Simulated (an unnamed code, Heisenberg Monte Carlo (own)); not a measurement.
**From J_ij to an ordering temperature, by hand: EuO**

The couplings of EuO come from one DFT run. What ordering temperature do they give in mean field, and can the program's values be reproduced by hand?

Program: the unnamed code. Level of theory: PBEsol with U = 6 eV on Eu f; plane-wave spin-polarised DFT, collinear, default PAW files, exchange couplings from one run's states. Results are calculated unless marked as measured.

**Measured values to reproduce.**

“Measurements of thermodynamic and transport properties of EuC2: a low-temperature analogue of EuO” (2011, arxiv:1103.0980) quotes from earlier work for EuO (bulk crystal): ordering temperature (Curie temperature, quoted) 69 K [literature value quoted in passing, without reference or sample details].

In doubt: couplings from runs with rigid moments are approximate, which bears on exchange couplings and what follows from them.

## (1) The structure

The structure is cubic, space group Fm-3m (No. 225). Conventional cell: a = 5.144 Å, b = 5.144 Å, c = 5.144 Å, α = 90.00°, β = 90.00°, γ = 90.00°. Eu has 6 O at 2.57 Å nearest. Nearest to O lie 6 Eu at 2.57 Å. Farther neighbours and most contacts between anions are not listed.

## (2) What the run gave

File input.yaml:

```yaml
crystal:
  lattice:
    - [0.0, 2.57195, 2.57195]
    - [2.57195, 0.0, 2.57195]
    - [2.57195, 2.57195, 0.0]
  atoms:
    - { symbol: Eu, position: [0.0, 0.0, 0.0], spin: 6.7 }
    - { symbol: O, position: [0.5, 0.5, 0.5] }
magnetization:
  spin_polarized: true
kpoints:
  mp_grid: { grid: [10, 10, 10] }
  band_path:
    path:
      - [0.0, 0.0, 0.0]
      - [0.5, 0.0, 0.5]
      - [0.625, 0.25, 0.625]
      - [0.375, 0.375, 0.75]
      - [0.0, 0.0, 0.0]
      - [0.5, 0.5, 0.5]
      - [0.5, 0.25, 0.75]
    npoints: 11
hamiltonian:
  xc: pbesol
  hubbard: { sites: [{ species: Eu, l: f, u_eff: 6.0 }] }
scf:
  occupations: { method: fermi_dirac, width: 0.1 }
  lower_state_search: "off"
output:
  write_bands: true
  eigenstates:
    nscf_kmesh: { grid: [10, 10, 10] }
    top_band: c36
    exchange_couplings: { magnetic: [{ species: Eu }] }
checkpoint:
  read: ground.run
```

Started as:

```sh
> dft run input.yaml --threads 4 --pin off --max-ram 8192MiB --backend cpu --events-out ev --progress --plain --runs-dir out
```

Numbers of over 12 decimals in the logs are rounded to 6 here.

Output:

```text
[...]
k-point 1 ↑: bands = [... 8 lower, 11.2704, 11.7019, 11.7019, 11.7376, 12.3160, 12.3877, 12.3877, 14.1323, ... 3 higher]
  k-point 2 ↑: bands = [... 8 lower, 11.3117, 11.6219, 11.6219, 11.7401, 12.0404, 12.1238, 12.1238, 15.3208, ... 3 higher]
  k-point 46 ↓: bands = [... 8 lower, 15.5244, 17.3953, 19.2388, 21.8010, 21.9411, 22.0111, 22.2576, 22.2875, ... 3 higher]
Occupation matrices written to <dir>
[key lines of the parts left out:]
SCF converged after 2 iterations
Magnetization: 7.0000 μB (15.0000 up, 8.0000 down)
Free energy (F): -9227.987731 eV
Fermi energy:    12.759042 eV
```

Elapsed: 43 s, on 4 threads of AMD EPYC 7R43, shared host; peak memory 1.4 GiB.

This run about the ferromagnetic state, at constrained moments, gave the couplings below. The convention is E = −Σ J_ij e_i·e_j over ordered pairs of unit vectors, so every pair counts twice and J > 0 favours parallel moments. The Eu atoms that carry the moments see the same couplings, so one of them stands for all; s is +1 for neighbours whose moment is parallel in this state and −1 for opposed ones.

| distance (Å) | neighbours z | s | J (meV) |
| --- | --- | --- | --- |
| 3.64 | 12 | +1 | 1.52 |
| 5.14 | 6 | +1 | 0.389 |
| 6.30 | 24 | +1 | 0.0183 |
| 7.27 | 12 | +1 | 0.0153 |

Shells beyond 7.27 Å are left out: from this cut on the running sum stays, over the next shells, within 2.5 % of the sum out to 10.9 Å, so closeness to the program's value is partly built in; the exercise shows the formula.

## (3) The molecular field

In mean field each spin sees h = 2 J₀ m along its own direction, with J₀ = Σ z s J (the 2 comes from counting each pair twice). For classical unit spins m = coth x − 1/x with x = h/k_BT, which is x/3 for small x, so order sets in at k_BT = 2 J₀/3.

| distance (Å) | z × s × J | term (meV) | running J₀ (meV) | 2 J₀/3k_B (K) |
| --- | --- | --- | --- | --- |
| 3.64 | 12 × (+1) × (1.52) | 18.2 | 18.2 | 141 |
| 5.14 | 6 × (+1) × (0.389) | 2.33 | 20.6 | 159 |
| 6.30 | 24 × (+1) × (0.0183) | 0.439 | 21.0 | 163 |
| 7.27 | 12 × (+1) × (0.0153) | 0.184 | 21.2 | 164 |

With k_B = 0.08617 meV/K: T = 2 × 21.20 / (3 × 0.08617) = 164 K. The program, summing all shells, gives 168 K.

## (4) Spin waves

A small precession e_i ∝ exp(iq·R_i) about the ferromagnet obeys ħω(q) = (2g/μ)[J(0) − J(q)], without damping, with g = 2, μ = 6.999 the moment in Bohr magnetons that a rotation carries, and J(q) = Σ J cos(q·R). At the point W, q = (0.500, 0.250, 0.750) in fractions of the reciprocal vectors:

| distance (Å) | z | Σ cos(q·R) | (z − Σ cos) × J (meV) |
| --- | --- | --- | --- |
| 3.64 | 12 | -4.00 | 24.3 |
| 5.14 | 6 | 2.00 | 1.56 |
| 6.30 | 24 | 8.00 | 0.293 |
| 7.27 | 12 | -4.00 | 0.245 |

The sum is 26.4 meV, so ħω = 4 × 26.41 / 6.999 = 15.1 meV. The program's branch has 15.5 meV there.

## (5) Long waves

For small q, 1 − cos(q·R) ≈ (q·R)²/2, and the mean over directions gives q²R²/6. So ħω = D q² with D = (4/μ) Σ z J R²/6 = 31.5 meV Å² from the listed shells; the program's fit gives 35.9 meV Å². The weight R² lets far shells count more here than in J₀, so the short table is less accurate for D.

## (6) Energies of other orders

The energy of a collinear order is −Σ z s J a spin, with the signs s of that order. Summed by program over every pair out to 10.9 Å, against the free energies of self-consistent runs at a smearing of 0.1 eV (meV a magnetic atom, above «ferro +»; q in fractions of the reciprocal vectors of the smallest cell):

| typed order | from the couplings | self-consistent | largest moment (μB) |
| --- | --- | --- | --- |
| antiferro q=(0,0,1/2) +− | 23.8 | 23.0 | 6.74 |
| antiferro q=(0,1/2,1/2) +− | 25.5 | 24.5 | 6.73 |

## (7) Results

| Item | Value |
| --- | --- |
| J₀ from the table | 21.2 meV |
| mean-field temperature by hand | 164 K |
| mean-field temperature of the program | 168 K |
| magnon at W, by hand and by the program | 15.1 and 15.5 meV |
| spin-wave stiffness, by hand and by the program | 31.5 and 35.9 meV Å² |

In words: The table gives J₀ = 21.2 meV and a mean-field temperature of 164 K, 2.6 % from the program's value. Summed by distance, the neighbours at 3.64 Å support the order most, with 18.2 meV. The couplings miss the energies of the other orders by up to 4 %; leaving out the last 1 Å of pairs moves the sums by up to 0.0469 meV. Fluctuations lower the estimate: 135 K by Tyablikov, 131 K by Monte Carlo (own code), smoothed heat-capacity peak and 144 K by its susceptibility peak, against 168 K in mean field. Possible causes of the miss against experiment: the U used is a customary value (see the range over U).

To bear in mind: The temperatures are classical; the common factor (S+1)/S = 1.3 would raise each of them and widen every miss. On simple test lattices, Monte Carlo cells of this size put the heat-capacity peak about 5 % under the transition. Couplings at another state differ pair by pair by 29 % of their summed size (both at rigid moments); this tests the other formula, not the couplings tabled. In sibling runs with other settings (the Hubbard U, the kind of rotation, the functional and Hund's J; 1 of 6 at rigid moments) the mean-field temperature, where this order stays the lowest by its couplings, runs from 122 to 249 K. This exercise is set only for crystals whose listed pairs give the program's mean-field value within 4 %, so that agreement is no test of the method. Temperatures are for classical spins of fixed length. Couplings of f moments are uncertain: rigid ones can be several times the constrained ones, and both can miss. The cell is a database entry; whether it is the phase that this substance takes at low temperature was not checked, so the results belong to this structure alone. Left out of this account: 1 Monte Carlo run that failed a check (kept pairs that miss the full mean field or do not join the spins in all directions, a cold end out of equilibrium, or a doubtful anisotropy). The program's own search for lower states was off in the run that this rests on. The 4f shell is half filled, so it carries no orbital moment to first order.

Computed beside measured:

| quantity | measured | mean field, by hand | Tyablikov | Monte Carlo (own code), smoothed heat-capacity peak | its susceptibility peak |
| --- | --- | --- | --- | --- | --- |
| ordering temperature (K) | 69 | 164 (+137.7 %) | 135 (+95.9 %) | 131 (+89.6 %) | 144 (+109.0 %) |

Measured values from arxiv:1103.0980 (2011).

**Verdict.** For the ordering temperature, of the levels listed nearest comes Monte Carlo (own code), smoothed heat-capacity peak (+89.6 %) and farthest mean field, by hand (+137.7 %). No cell relaxation is part of this session.

[Logs and program files are shortened in this print: banners, set-up blocks, solver, clock and traceback lines can be left out without a mark of their own.]

[Logs are printed without paths, hosts, clocks, repeated set-up lines and the standing remarks that a program may print on its own settings, such as how far it seeks lower states.]

[Hosts, paths, dates, database ids (printed as entryN), source tags and the programs' standing remarks are cut or masked in the printed files.]

[Where a cell is said to come from a database of computed structures, the database is the Materials Project.]
